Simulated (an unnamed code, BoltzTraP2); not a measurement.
# SnBr2: band edges, effective masses and transport, part 2 of 4

Wanted: the gap, valleys, effective masses and constant-relaxation-time transport of SnBr2.

unnamed code; DFT PBEsol, scalar-relativistic, plane waves, PAW.

So far, gap on the ground-state mesh (eV): step 2 (a first look on a coarse mesh) 1.83; step 3 (relaxing cell and atoms, k-mesh 9×9×4, smearing width 0.02 eV) 1.79. The relaxed cell has a = 4.285, c = 6.535 Å (conventional setting).

## Step 4: Tight relaxation

The runs that follow take small differences, which need a base closer to rest than an ordinary relaxation gives.

input.yaml

```yaml
crystal:
  lattice:
    - [4.284954185, 0.0, 0.0]
    - [-2.1424770925, 3.7108791782, 0.0]
    - [0.0, 0.0, 6.5346409999]
  atoms:
    - { symbol: Sn, position: [0.0, 0.0, 0.5] }
    - { symbol: Br, position: [0.6666666667, 0.3333333333, 0.2457101607] }
    - { symbol: Br, position: [0.3333333333, 0.6666666667, 0.7542898393] }
kpoints:
  mp_grid: { grid: [9, 9, 4] }
hamiltonian:
  xc: pbesol
scf:
  occupations: { method: fixed }
output:
  forces: true
  stress: true
  eigenvalues: true
  write_density: true
  write_potential: true
  elf: true
  volumetric_format: npy
relax:
  adjacent_minimum: "off"
  f_tol: 0.001
  max_steps: 60
  cell: { stress_tol: 0.01 }
```

The run is started by

```sh
$ dft run input.yaml --threads 2 --pin off --max-ram 5120MiB --backend cpu --events-out ev --progress --plain --runs-dir out
```

Numbers of over 12 decimals in the logs are rounded to 6 here.

The log of the run:

```text
[...]
Crystal: 3 atoms, lattice volume = 103.907 Å³
Basis set: ecut = 420 eV, 1995 PW (Γ), exchange–correlation on 60×60×90 points (8 copies of the dense FFT grid, shifted against one another)
Bands: 18, of which v1, the nominal top of the filled ones, is band 14 counted from 1 (13 counted from 0)
Symmetry: 12 space group operations
[...]
k-points: 43 of 324
[...]
SCF iter   1: F=—  HF=-11424.923463 eV  |F-HF|=—  |Δ(HF+E_count)|=         —  Δρ=2.17e-3  dr2=7.17e-3  ethr=1.77e-3  ⟨swp⟩=5.0  Hψ=3480  notcnv=0  defer=76
[...]
SCF iter   6: F=-11424.919939 eV  HF=-11424.919939 eV  |F-HF|=1.90e-8  |Δ(HF+E_count)|=   4.44e-8  Δρ=6.83e-6  dr2=5.97e-8  ethr=3.57e-10  ⟨swp⟩=13.1  Hψ=7665  notcnv=0
SCF 1 converged in 6 iterations: F = -11424.919939 eV  dr2 = 5.97e-8
[...]
relax step   1: F+E_penalty+E_count = -11424.91993861 eV  Δ(F+E_penalty+E_count) = +0.000e0 eV  max|allowed force component| = 1.358e-3 eV/Å  Δτ_max = 0.0000 Å  P = -0.009 GPa  Ω = 103.907 Å³  (6 SCF iters, dr2 threshold 1.00e-7 eV, accepted)
Crystal: 3 atoms, lattice volume = 103.881 Å³
[...]
SCF iter   4: F=-11424.919943 eV  HF=-11424.919943 eV  |F-HF|=6.00e-10  |Δ(HF+E_count)|=   6.58e-9  Δρ=3.76e-7  dr2=3.19e-10  ethr=1.43e-12  ⟨swp⟩=8.9  Hψ=6132  notcnv=0
SCF 2 converged in 4 iterations: F = -11424.919943 eV  dr2 = 3.19e-10
relax step   2: F+E_penalty+E_count = -11424.91994292 eV  Δ(F+E_penalty+E_count) = -4.305e-6 eV  max|allowed force component| = 4.783e-4 eV/Å  Δτ_max = 0.0001 Å  P = -0.000 GPa  Ω = 103.881 Å³  energy of the carried Pulay correction = +3.160e-6 eV  (4 SCF iters, dr2 threshold 3.99e-10 eV, accepted)
[...]
SCF iter   8: F=-11424.919940 eV  HF=-11424.919940 eV  |F-HF|=7.28e-12  |Δ(HF+E_count)|=  3.64e-12  Δρ=6.48e-9  dr2=2.79e-14  ethr=1.00e-12  ⟨swp⟩=9.8  Hψ=4606  notcnv=0
SCF 3 converged in 8 iterations: F = -11424.919940 eV  dr2 = 2.79e-14
relax step   3: F+E_penalty+E_count = -11424.91993963 eV  Δ(F+E_penalty+E_count) = +3.285e-6 eV  max|allowed force component| = 4.770e-4 eV/Å  Δτ_max = 0.0000 Å  P = -0.000 GPa  Ω = 103.881 Å³  stress off target by 3.12e-3 GPa  SCF on the basis re-selected at this cell (its energy is not comparable with the rows above)  (8 SCF iters)
[...]
SCF converged after 8 iterations
Free energy (F): -11424.919940 eV
[...]
Internal energy: -11424.919940 eV  (E = F + TS)
E sigma→0 (E₀):  -11424.919940 eV
Fermi energy:    3.433840 eV
[...]
--- Forces (eV/Å), atoms counted from 1 ---
  atom   1  Sn    -0.00000000    -0.00000000     0.00000000
  atom   2  Br    -0.00000000     0.00000000    -0.00047699
  atom   3  Br    -0.00000000    -0.00000000     0.00047699
  max |Σ_I F_I| component: 3.70e-17 eV/Å
--- Stress (GPa, compression-positive) ---
        0.001224       0.000000      -0.000000
        0.000000       0.001224      -0.000000
        0.000000      -0.000000      -0.003123
  P = ⅓ Tr σ = -0.0002 GPa (-0.002 kbar)
--- Band table (eV; the first three rows and the last of 43) ---
  k-point 0: bands = [... 10 lower, 1.6091, 1.6091, 1.9677, 2.2615, 5.4752, 6.9632, 6.9632, 10.1811]
  k-point 1: bands = [... 10 lower, 1.5106, 1.6779, 1.6779, 2.8755, 5.3567, 6.8984, 6.8984, 10.4608]
  k-point 2: bands = [... 10 lower, 1.4825, 1.7164, 1.7164, 3.2232, 5.2192, 6.8360, 6.8360, 10.7799]
  k-point 42: bands = [... 10 lower, 0.1587, 1.8059, 1.8059, 3.4338, 6.8965, 6.8965, 7.7645, 11.1271]
--- Relaxed structure (2 steps of the walk, 2 accepted, 1 SCFs on fresh bases) ---
[...]
cell:  # Å, volume = 103.8809 Å³
    - [4.284776, 0.0, 0.0]
    - [-2.142388, 3.710724, 0]
    - [0.0, 0, 6.533543]
  atoms:
    - { symbol: Sn, position: [0, 0.0, 0.500000] }
    - { symbol: Br, position: [0.666667, 0.333333, 0.245725] }
    - { symbol: Br, position: [0.333333, 0.666667, 0.754275] }
```

It took 7.9 s on 2 threads of Arm Neoverse V2, shared host; peak memory 0.39 GiB.

Little changed from the start: no atom moved by 0.005 Å and no cell edge by 0.1 %.

This step gave:

| Quantity | Value |
| --- | --- |
| pressure | -2.25e-4 GPa |
| volume per atom | 34.63 Å³ |
| gap on the ground-state mesh | 1.785 eV |

Electrostatic potential energy in the ac plane at fractional y = 0.333, with atoms of Br within 0.2 Å of it. With pseudopotentials it is smooth inside the atoms' cores, unlike the true potential.

Ten even steps from '0' (-62 eV) to '9' (9 eV), each cell a mean:
```
99999999999999
99999999999999
99999999999999
99999999999999
99999999999999
99999999999999
99999999999999
99999999999999
99999999999999
98889999999999
98889999999999
99889999999999
99999998877899
99999997423689
99999983000279
99999982000169
99999983000279
99999997323689
99999999877899
99999999999999
99999999999999
```
Columns run along a (4.3 Å; values clipped at the 3rd and 97th percentile), rows up along c (6.5 Å). Atoms in or near the plane, at fractional coordinates: Br at (0.67, 0.25).

Valence density in the ac plane at fractional y = 0.333, with atoms of Br within 0.2 Å of it. It is the smooth field of the valence electrons, not physical close to the nuclei.

Ten even steps from '_' (0.0 e/Å³) to '@' (1.1 e/Å³), each cell a mean:
```
____________________________
____________________________
____..______________________
..........__________________
....::::..__________________
..::::::..__________________
....::::..__________________
....::....__________________
..........__________________
..........__________________
..........__________________
..........__....::::::......
..________..::--++**++==::..
..________..--**@@@@@@##==::
..________::++@@%%++##@@**::
..________::++@@**::==@@##--
__________..==@@%%++##@@**::
__________..--**@@@@@@##==..
____________..--++**++--..__
______________....::::..____
____________________________
```
Columns run along a (4.3 Å), rows up along c (6.5 Å). Atoms in or near the plane, at fractional coordinates: Br at (0.67, 0.25).

ELF in the ac plane at fractional y = 0.333, with atoms of Br within 0.2 Å of it. It is the smooth field of the valence electrons, not physical close to the nuclei.

Values, 21 rows by 14 columns, each cell a mean:
```
0.06 0.13 0.19 0.16 0.08 0.03 0.02 0.04 0.07 0.11 0.09 0.04 0.02 0.02
0.24 0.38 0.46 0.42 0.29 0.13 0.04 0.01 0.01 0.02 0.01 0.01 0.03 0.08
0.48 0.60 0.65 0.62 0.52 0.32 0.14 0.03 0.01 0.01 0.01 0.02 0.08 0.24
0.59 0.68 0.72 0.70 0.62 0.43 0.22 0.06 0.02 0.01 0.01 0.03 0.15 0.36
0.60 0.69 0.73 0.70 0.63 0.46 0.25 0.08 0.02 0.01 0.01 0.04 0.18 0.39
0.52 0.61 0.66 0.63 0.55 0.39 0.22 0.07 0.02 0.01 0.01 0.04 0.15 0.33
0.38 0.48 0.52 0.50 0.42 0.28 0.16 0.05 0.02 0.01 0.01 0.03 0.11 0.23
0.24 0.31 0.34 0.32 0.27 0.18 0.10 0.04 0.02 0.01 0.01 0.03 0.07 0.14
0.21 0.25 0.27 0.26 0.22 0.15 0.08 0.04 0.03 0.03 0.03 0.03 0.06 0.12
0.22 0.26 0.27 0.26 0.23 0.16 0.09 0.07 0.09 0.12 0.10 0.08 0.08 0.14
0.22 0.27 0.29 0.28 0.24 0.17 0.14 0.21 0.33 0.40 0.36 0.25 0.15 0.15
0.21 0.25 0.29 0.27 0.22 0.19 0.27 0.50 0.64 0.70 0.67 0.55 0.34 0.21
0.20 0.20 0.23 0.21 0.18 0.29 0.54 0.76 0.82 0.83 0.83 0.78 0.61 0.37
0.25 0.15 0.13 0.13 0.19 0.46 0.73 0.85 0.80 0.69 0.76 0.85 0.78 0.57
0.37 0.13 0.06 0.09 0.27 0.64 0.83 0.78 0.36 0.08 0.23 0.70 0.85 0.73
0.45 0.14 0.04 0.09 0.34 0.71 0.85 0.71 0.18 0.01 0.07 0.57 0.85 0.78
0.47 0.14 0.03 0.08 0.36 0.71 0.85 0.80 0.40 0.11 0.26 0.72 0.86 0.78
0.40 0.11 0.02 0.06 0.30 0.65 0.81 0.88 0.81 0.69 0.77 0.87 0.84 0.73
0.23 0.05 0.01 0.03 0.16 0.48 0.71 0.84 0.88 0.89 0.88 0.85 0.76 0.58
0.06 0.02 0.01 0.01 0.04 0.18 0.42 0.66 0.75 0.79 0.77 0.70 0.50 0.25
0.02 0.02 0.02 0.02 0.02 0.04 0.11 0.30 0.46 0.53 0.49 0.35 0.16 0.05
```
Columns run along a (4.3 Å), rows up along c (6.5 Å). Atoms in or near the plane, at fractional coordinates: Br at (0.67, 0.25).

## Step 5: Band mesh and path

Transport needs the bands over the whole zone. They are solved at fixed density on 18×18×10 points, with empty bands.

input.yaml

```yaml
crystal:
  lattice:
    - [4.2847755372, 0.0, 0.0]
    - [-2.1423877686, 3.7107244647, 0.0]
    - [0.0, 0.0, 6.5335431391]
  atoms:
    - { symbol: Sn, position: [0.0, 0.0, 0.5] }
    - { symbol: Br, position: [0.6666666667, 0.3333333333, 0.2457250818] }
    - { symbol: Br, position: [0.3333333333, 0.6666666667, 0.7542749182] }
kpoints:
  mp_grid: { grid: [9, 9, 4] }
  band_path:
    path:
      - [[0.0, 0.0, 0.0], [0.5, 0.0, 0.0], [0.33333333, 0.33333333, 0.0], [0.0, 0.0, 0.0], [0.0, 0.0, 0.5], [0.5, 0.0, 0.5], [0.33333333, 0.33333333, 0.5], [0.0, 0.0, 0.5]]
      - [[0.5, 0.0, 0.5], [0.5, 0.0, 0.0]]
      - [[0.33333333, 0.33333333, 0.5], [0.33333333, 0.33333333, 0.0]]
    npoints: 8
hamiltonian:
  xc: pbesol
scf:
  occupations: { method: gaussian, width: 0.01 }
  n_extra_bands: 9
output:
  eigenvalues: true
  boltztrap: { nscf_kmesh: [18, 18, 10] }
checkpoint:
  read: start.run
  write: ck
  compress: false
  write_wavefunctions: false
  write_every: 100000
```

The log of the run:

```text
Warning: checkpoint.read: basis.xc_grid differs: saved 2, current 1 (points along each axis for each point of the dense box; where the key is left out runs that use forces, runs that use the stress, dielectric runs by a finite field, finite-displacement phonons, runs of phonons.displacement_patterns under a GGA or a meta-GGA, phonons by method: dfpt, dielectric runs by the response, runs on support functions, runs on [...]
[...]
Crystal: 3 atoms, lattice volume = 103.881 Å³
Basis set: ecut = 420 eV, 1995 PW (Γ)
Bands: 23, of which v1, the nominal top of the filled ones, is band 14 counted from 1 (13 counted from 0)
Symmetry: 12 space group operations
[...]
k-points: 43 of 324
[...]
SCF iter   3: F=-11424.920017 eV  HF=-11424.920017 eV  |F-HF|=6.58e-10  |Δ(HF+E_count)|=   1.07e-9  Δρ=1.47e-6  dr2=1.42e-9  ethr=1.41e-11  ⟨swp⟩=1.0  Hψ=2365  notcnv=0
SCF 1 converged in 3 iterations: F = -11424.920017 eV  dr2 = 1.42e-9
[...]
NSCF: frozen V_eff on 75 k-points
[...]
SCF converged after 3 iterations
Free energy (F): -11424.920017 eV
[...]
Internal energy: -11424.920017 eV  (E = F + TS)
E sigma→0 (E₀):  -11424.920017 eV
Fermi energy:    4.326594 eV
[...]
--- Band table (eV; the first three rows and the last of 43) ---
  k-point 0: bands = [... 10 lower, 1.6091, 1.6091, 1.9677, 2.2616, 5.4753, 6.9632, 6.9632, 10.1813, ... 5 higher]
  k-point 1: bands = [... 10 lower, 1.5107, 1.6779, 1.6779, 2.8756, 5.3568, 6.8984, 6.8984, 10.4611, ... 5 higher]
  k-point 2: bands = [... 10 lower, 1.4825, 1.7164, 1.7164, 3.2232, 5.2193, 6.8360, 6.8360, 10.7802, ... 5 higher]
  k-point 42: bands = [... 10 lower, 0.1587, 1.8059, 1.8059, 3.4338, 6.8965, 6.8965, 7.7645, 11.1271, ... 5 higher]
```

It took 16 s on 2 threads; peak memory 0.57 GiB.

This step gave:

```yaml
free_energy: -11424.9200 eV
energy_per_atom: -3808.3067 eV
```

The electronic bands at the labelled points (eV, zero at the Fermi level of the run; v1 is the highest filled band, c1 the lowest empty one):

| point | v4 | v3 | v2 | v1 | c1 | c2 | c3 | c4 |
| --- | --- | --- | --- | --- | --- | --- | --- | --- |
| Γ | -2.72 | -2.72 | -2.36 | -2.06 | 1.15 | 2.64 | 2.64 | 5.86 |
| halfway | -3.39 | -2.53 | -2.46 | -1.14 | 1.72 | 2.70 | 2.96 | 5.42 |
| M | -3.75 | -2.89 | -2.58 | -1.38 | 1.80 | 3.10 | 3.75 | 4.58 |
| halfway | -3.79 | -2.96 | -2.93 | -1.29 | 2.44 | 3.18 | 3.69 | 5.02 |
| K | -3.90 | -3.10 | -3.10 | -1.29 | 3.20 | 3.20 | 3.59 | 5.85 |
| halfway | -3.06 | -3.00 | -2.46 | -1.09 | 2.21 | 2.44 | 3.15 | 5.61 |
| Γ | -2.72 | -2.72 | -2.36 | -2.06 | 1.15 | 2.64 | 2.64 | 5.86 |
| halfway | -2.82 | -2.65 | -2.65 | -1.45 | 1.03 | 2.57 | 2.57 | 6.13 |
| A | -2.84 | -2.61 | -2.61 | -1.10 | 0.89 | 2.51 | 2.51 | 6.45 |
| halfway | -3.16 | -2.97 | -2.69 | -1.25 | 1.92 | 2.98 | 3.03 | 5.58 |
| L | -3.35 | -2.81 | -2.76 | -1.58 | 2.03 | 3.21 | 3.38 | 5.21 |
| halfway | -3.75 | -2.65 | -2.56 | -1.19 | 2.33 | 2.93 | 3.31 | 5.80 |
| H | -4.17 | -2.52 | -2.52 | -0.89 | 2.57 | 2.57 | 3.44 | 6.80 |
| halfway | -3.29 | -2.79 | -2.73 | -1.14 | 2.18 | 2.75 | 3.21 | 5.70 |
| A | -2.84 | -2.61 | -2.61 | -1.10 | 0.89 | 2.51 | 2.51 | 6.45 |
| jump to L | -3.35 | -2.81 | -2.76 | -1.58 | 2.03 | 3.21 | 3.38 | 5.21 |
| halfway | -3.64 | -2.71 | -2.69 | -1.55 | 1.94 | 3.23 | 3.46 | 4.89 |
| M | -3.75 | -2.89 | -2.58 | -1.38 | 1.80 | 3.10 | 3.75 | 4.58 |
| jump to H | -4.17 | -2.52 | -2.52 | -0.89 | 2.57 | 2.57 | 3.44 | 6.80 |
| halfway | -4.04 | -2.79 | -2.79 | -1.09 | 2.88 | 2.88 | 3.52 | 6.16 |
| K | -3.90 | -3.10 | -3.10 | -1.29 | 3.20 | 3.20 | 3.59 | 5.85 |

The path shows an indirect gap of 1.79 eV (valence top at H, conduction bottom at A). The least direct gap is 2.00 eV.

## Step 6: Locating the extrema

An extremum need not lie on a mesh point. Small steps around each candidate give slope and curvature, and a Newton step moves towards the true extremum.

input.yaml, the sections that differ from step 5:

```yaml
kpoints:
  mp_grid: { grid: [9, 9, 4] }
output:
  eigenvalues: true
  eigenstates:
    kpoints:
      - [0.055555556, 0.222222222, -0.2]
      - [0.087630571, 0.206184715, -0.2]
      - [0.055555556, 0.25, -0.2]
      - [0.055555556, 0.222222222, -0.151091138]
      - [0.078236016, 0.230523847, -0.2]
      - [0.078236016, 0.191240137, -0.2]
      - [0.078236016, 0.210881992, -0.165416212]
      - [0.078236016, 0.210881992, -0.234583788]
      - [0.055555556, 0.241864077, -0.165416212]
      - [0.055555556, 0.241864077, -0.234583788]
      - [0.023480541, 0.23825973, -0.2]
      - [0.055555556, 0.194444444, -0.2]
      - [0.055555556, 0.222222222, -0.248908862]
      - [0.032875095, 0.213920597, -0.2]
      - [0.032875095, 0.253204308, -0.2]
      - [0.032875095, 0.233562453, -0.234583788]
      - [0.032875095, 0.233562453, -0.165416212]
      - [0.055555556, 0.202580367, -0.234583788]
      - [0.055555556, 0.202580367, -0.165416212]
# crystal, hamiltonian, scf, checkpoint: as in step 5
```

The log of the run:

```text
[...]
Crystal: 3 atoms, lattice volume = 103.881 Å³
Basis set: ecut = 420 eV, 1995 PW (Γ)
Bands: 23, of which v1, the nominal top of the filled ones, is band 14 counted from 1 (13 counted from 0)
Symmetry: 12 space group operations
[...]
k-points: 43 of 324
[...]
SCF iter   3: F=-11424.920017 eV  HF=-11424.920017 eV  |F-HF|=6.58e-10  |Δ(HF+E_count)|=   1.07e-9  Δρ=1.47e-6  dr2=1.42e-9  ethr=1.41e-11  ⟨swp⟩=1.0  Hψ=2365  notcnv=0
SCF 1 converged in 3 iterations: F = -11424.920017 eV  dr2 = 1.42e-9
[...]
SCF converged after 3 iterations
Free energy (F): -11424.920017 eV
[...]
Internal energy: -11424.920017 eV  (E = F + TS)
E sigma→0 (E₀):  -11424.920017 eV
Fermi energy:    4.326594 eV
[...]
--- Band table (eV; the first three rows and the last of 43) ---
  k-point 0: bands = [... 10 lower, 1.6091, 1.6091, 1.9677, 2.2616, 5.4753, 6.9632, 6.9632, 10.1813, ... 5 higher]
  k-point 1: bands = [... 10 lower, 1.5107, 1.6779, 1.6779, 2.8756, 5.3568, 6.8984, 6.8984, 10.4611, ... 5 higher]
  k-point 2: bands = [... 10 lower, 1.4825, 1.7164, 1.7164, 3.2232, 5.2193, 6.8360, 6.8360, 10.7802, ... 5 higher]
  k-point 42: bands = [... 10 lower, 0.1587, 1.8059, 1.8059, 3.4338, 6.8965, 6.8965, 7.7645, 11.1271, ... 5 higher]
```

Run time: 3 s. Hardware: 2 threads; peak memory 0.37 GiB; 5.8 s of CPU time.

## Step 7: Locating the extrema

input.yaml, the sections that differ from step 6:

```yaml
output:
  eigenvalues: true
  eigenstates:
    kpoints:
      - [0.016966601, 0.237791418, -0.197091393]
      - [0.027658273, 0.232445582, -0.197091393]
      - [0.016966601, 0.247050677, -0.197091393]
      - [0.016966601, 0.237791418, -0.18078844]
      - [0.024526755, 0.240558626, -0.197091393]
      - [0.024526755, 0.227464056, -0.197091393]
      - [0.024526755, 0.234011341, -0.185563464]
      - [0.024526755, 0.234011341, -0.208619323]
      - [0.016966601, 0.244338703, -0.185563464]
      - [0.016966601, 0.244338703, -0.208619323]
      - [0.00627493, 0.243137253, -0.197091393]
      - [0.016966601, 0.228532158, -0.197091393]
      - [0.016966601, 0.237791418, -0.213394347]
      - [0.009406448, 0.235024209, -0.197091393]
      - [0.009406448, 0.248118779, -0.197091393]
      - [0.009406448, 0.241571494, -0.208619323]
      - [0.009406448, 0.241571494, -0.185563464]
      - [0.016966601, 0.231244133, -0.208619323]
      - [0.016966601, 0.231244133, -0.185563464]
# crystal, kpoints, hamiltonian, scf, checkpoint: as in step 6
```

The log of the run:

```text
[...]
Crystal: 3 atoms, lattice volume = 103.881 Å³
Basis set: ecut = 420 eV, 1995 PW (Γ)
Bands: 23, of which v1, the nominal top of the filled ones, is band 14 counted from 1 (13 counted from 0)
Symmetry: 12 space group operations
[...]
k-points: 43 of 324
[...]
--- Band table (eV; the first three rows and the last of 43) ---
  k-point 0: bands = [... 10 lower, 1.6091, 1.6091, 1.9677, 2.2616, 5.4753, 6.9632, 6.9632, 10.1813, ... 5 higher]
  k-point 1: bands = [... 10 lower, 1.5107, 1.6779, 1.6779, 2.8756, 5.3568, 6.8984, 6.8984, 10.4611, ... 5 higher]
  k-point 2: bands = [... 10 lower, 1.4825, 1.7164, 1.7164, 3.2232, 5.2193, 6.8360, 6.8360, 10.7802, ... 5 higher]
  k-point 42: bands = [... 10 lower, 0.1587, 1.8059, 1.8059, 3.4338, 6.8965, 6.8965, 7.7645, 11.1271, ... 5 higher]
[key lines of the parts left out:]
SCF converged after 3 iterations
Free energy (F): -11424.920017 eV
Fermi energy:    4.326594 eV
```

Wall time 3 s (2 threads); peak memory 0.37 GiB; 5.7 s of CPU time.

[end of part 2 of 4]

[Launcher and loader lines and one remark on files are left out of these logs.]

[Logs are printed without paths, hosts, clocks, repeated set-up lines and the standing remarks that a program may print on its own settings, such as how far it seeks lower states.]

[Hosts, paths, dates, database ids (printed as entryN), source tags and the programs' standing remarks are cut or masked in the printed files.]
